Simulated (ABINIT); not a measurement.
# CuI (Marshite): G0W0 with and without spin-orbit coupling, part 2 of 2

Aim: spinor G0W0 for CuI (Marshite) beside the scalar-relativistic result.

ABINIT 10.8.3; PBE and many-body steps on it, plane waves. Known limits of the many-body steps: not at the basis limit; screening head approximate; d shell near the gap, gap tends to lie low; no spin-orbit coupling in some runs; coarse k mesh.

So far. Step 4 (Scalar-relativistic): The gap on the mesh goes from 1.09 eV to 1.68 eV, a correction of +0.59 eV. Step 5 (Empty states on the mesh, 4×4×4 mesh, 198 bands): On this mesh the gap is 0.939 eV.

The database entry behind the starting cell differs from later determinations by our own check (about 0.15 % long (mineral sample)), so it need not match the best structure at ambient conditions.

In doubt: a PseudoDojo file used here is known to give poor structures and forces, which bears on pressures, cells, forces and phonons.

## 7. With spin-orbit coupling

This step: G0W0 on PBE with spin-orbit coupling, plane waves, norm-conserving pseudopotentials.

File run.abi:

```
acell 3*1.0 Angstrom
rprim 
  0.000000000000 3.031500000000 3.031500000000
  3.031500000000 -0.000000000000 3.031500000000
  3.031500000000 3.031500000000 0.000000000000
ntypat 2
znucl 29 53
natom 2
typat 1 2
xred 
  0.250000000000 0.250000000000 0.250000000000
  0.000000000000 0.000000000000 0.000000000000
pp_dirpath "pseudos"
pseudos "Cu.upf, I.upf"
ecut 42
nspinor 2
ngkpt 4 4 4
nshiftk 1
shiftk 0 0 0
kptopt 1
chksymbreak 0
istwfk *1
occopt 1
irdwfk 1
optdriver 4
nband 180
gwcalctyp 0
ecutsigx 42
symsigma 0
nkptgw 1
kptgw 
  0.0000000000 0.0000000000 0.0000000000
bdgw 
  23 30
ecuteps 4.4
irdscr 1
ppmodel 1
indata_prefix "in"
outdata_prefix "out"
tmpdata_prefix "tmp"
```

Launch:

```
OMP_NUM_THREADS=1 mpirun -n 8 abinit run.abi > log
```

Numbers of over 12 decimals in the logs are rounded to 6 here.

The log of the run:

```text
.Version 10.8.3 of ABINIT. v10.8.2 released Aug 2026.

 Symmetries : space group F-4 3 m (#216); Bravais cF (face-center cubic)
[... echo of the input left out ...]
== DATASET  1 ==================================================================
-   mpi_nproc: 8, omp_nthreads: 1 (-1 if OMP is not activated)

--- !DatasetInfo
iteration_state: {dtset: 1, }
dimensions: {natom: 2, nkpt: 8, mband: 180, nsppol: 1, nspinor: 2, nspden: 1, mpw: 4916, }
cutoff_energies: {ecut:  42.0, pawecutdg:  -1.0, }
electrons: {nelect:   2.60000000E+01, charge:   0.00000000E+00, occopt:   1.00000000E+00, tsmear:   1.00000000E-02, }

 SIGMA: Calculation of the GW corrections

 Based on a program developped by R.W. Godby, V. Olevano, G. Onida, and L. Reining.
 Incorporated in ABINIT by V. Olevano, G.-M. Rignanese, and M. Torrent.
.Using double precision arithmetic ; gwpc =  8

[... cell and pseudopotentials left out ...]
--------------------------------------------------------------------------------

 ==== K-mesh for the wavefunctions ====
 Number of points in the irreducible wedge :     8
[... list of points left out ...]
 Together with 24 symmetry operations and time-reversal symmetry
 yields    64 points in the full Brillouin Zone.

 ==== Q-mesh for screening function ====
 Number of points in the irreducible wedge :     8
[... list of points left out ...]
 Together with 24 symmetry operations and time-reversal symmetry
 yields    64 points in the full Brillouin Zone.

 vcoul_init : cutoff-mode = AUXILIARY_FUNCTION
 q-points for optical limit:   1
     1)      0.000010    0.000020    0.000030
 setmesh: FFT mesh size selected  =    48x   48x   48
          total number of points  =       110592

 Number of electrons calculated from density =   26.0000; Expected =   26.0000
[...]
number of symmetry operations                      24
 number of k-points in BZ                           64
 number of q-points in BZ                           64
 number of frequencies for dSigma/dE                 9
 frequency step for dSigma/dE [eV]                0.25
 number of omega for Sigma on real axis              0
 max omega for Sigma on real axis  [eV]           0.00
 zcut for avoiding poles [eV]                     0.10

 EPSILON^-1 parameters (SCR file):
 dimension of the eps^-1 matrix on file            169
 dimension of the eps^-1 matrix used               169
 number of plane-waves for wavefunctions          4909
 number of bands                                   180
 number of q-points in IBZ                           8
 number of frequencies                               2
 number of real frequencies                          1
 number of imag frequencies                          1

 matrix elements of self-energy operator (all in [eV])

 Perturbative Calculation

--- !SelfEnergy_ee
iteration_state: {dtset: 1, }
kpoint     : [   0.000,    0.000,    0.000, ]
spin       : 1
KS_gap     :    0.939
QP_gap     :    1.516
Delta_QP_KS:    0.577
data: !SigmaeeData |
     Band     E0 <VxcDFT>   SigX SigC(E0)      Z dSigC/dE  Sig(E)    E-E0       E
       23   4.070 -23.605 -28.549   4.601   0.753  -0.327 -23.864  -0.259   3.811
       24   4.070 -23.605 -28.551   4.602   0.753  -0.327 -23.864  -0.259   3.811
       25   4.070 -23.605 -28.553   4.603   0.753  -0.327 -23.865  -0.260   3.810
[...]
29   8.712  -9.992  -5.596  -4.004   0.804  -0.243  -9.677   0.315   9.027
       30   8.712  -9.992  -5.598  -4.003   0.804  -0.243  -9.677   0.315   9.027

== END DATASET(S) ==============================================================
================================================================================

 -outvars: echo values of variables after computation  --------
           etotal      0.0000000000E+00
            nband         180
             nkpt           8
          spgroup         216
 [... the other variables as echoed above ...]

 Calculation completed.
```

The job ended after 50 s (8 MPI ranks of Arm Neoverse V2, shared host; peak memory 2.6 GiB; 6.7 min of CPU time).

Numbers from this step:

| Property | Result |
| --- | --- |
| G0W0 gap on the points computed | 1.515 eV |
| starting gap on the mesh | 0.9388 eV |
| k of the valence top | 0, 0, 0 |
| k of the conduction bottom | 0, 0, 0 |
| Z at the valence top | 0.753 |
| Z at the conduction bottom | 0.811 |
| least direct G0W0 gap on the computed points | 1.515 eV |

Against G0W0 in ABINIT (4×4×4 mesh, 90 bands, screening to 119.7 eV, Godby-Needs plasmon pole), the gap moves by −0.167 eV.

## 8. The runs together

Times are wall times on 8 MPI ranks of Arm Neoverse V2, shared host, good to a factor of about two. A run's time includes the screening step that it read.

```
                     run   mesh  bands  screening cutoff (eV)  DFT gap (eV)  gap on the mesh (eV)  direct (eV)  ε∞ used   time
     scalar-relativistic  4×4×4     90                  119.7         1.093                 1.682        1.682     9.47   17 s
with spin-orbit coupling  4×4×4    180                  119.7         0.939                 1.515        1.515    10.34  3 min
```

## 9. Results

```json
{
  "scalar-relativistic": "1.682 eV",
  "with spin-orbit coupling": "1.515 eV",
  "known limits": "not at the basis limit; screening head approximate; d shell near the gap, gap tends to lie low; no spin-orbit coupling in some runs; coarse k mesh"
}
```

With spin-orbit coupling: −0.167 eV against scalar-relativistic, −0.154 eV of it in the start. Bands and cutoff are finite, so the gap is not at the basis limit. The miss can reach some tenths of an eV and take either sign; the mesh is an error of its own. In the G0W0 runs levels were corrected at 1 k point alone, so a gap called «on the mesh» is the least over those, and an edge elsewhere would be missed. The long-wavelength limit of the screening leaves out the non-local commutator, which shifts ε∞. A d shell, filled or nearly so, lies near the gap. One-shot GW converges very slowly in bands there, not always from below, and on a semilocal start the gap tends to come out low; starts rich in exact exchange can overshoot instead.

[Paths, hosts, dates, memory and timing lines, banners, echoed tables and standing remarks are left out of the program output.]

[Logs are printed without paths, hosts, clocks, repeated set-up lines and the standing remarks that a program may print on its own settings, such as how far it seeks lower states.]

[Runs of the session that timed out or met a known fault of the program may be left out.]

[Hosts, paths, dates, database ids (printed as entryN), source tags and the programs' standing remarks are cut or masked in the printed files.]

[G0W0 gaps are taken among the corrected bands and points alone; a level outside them can change the order at an edge.]

[Where the unnamed code stands beside ABINIT at settings called matched, ABINIT's density can come from a denser mesh and the files from another edition; pairs whose starting gaps differed by over 0.03 eV were left out, so agreement reads better than it is.]
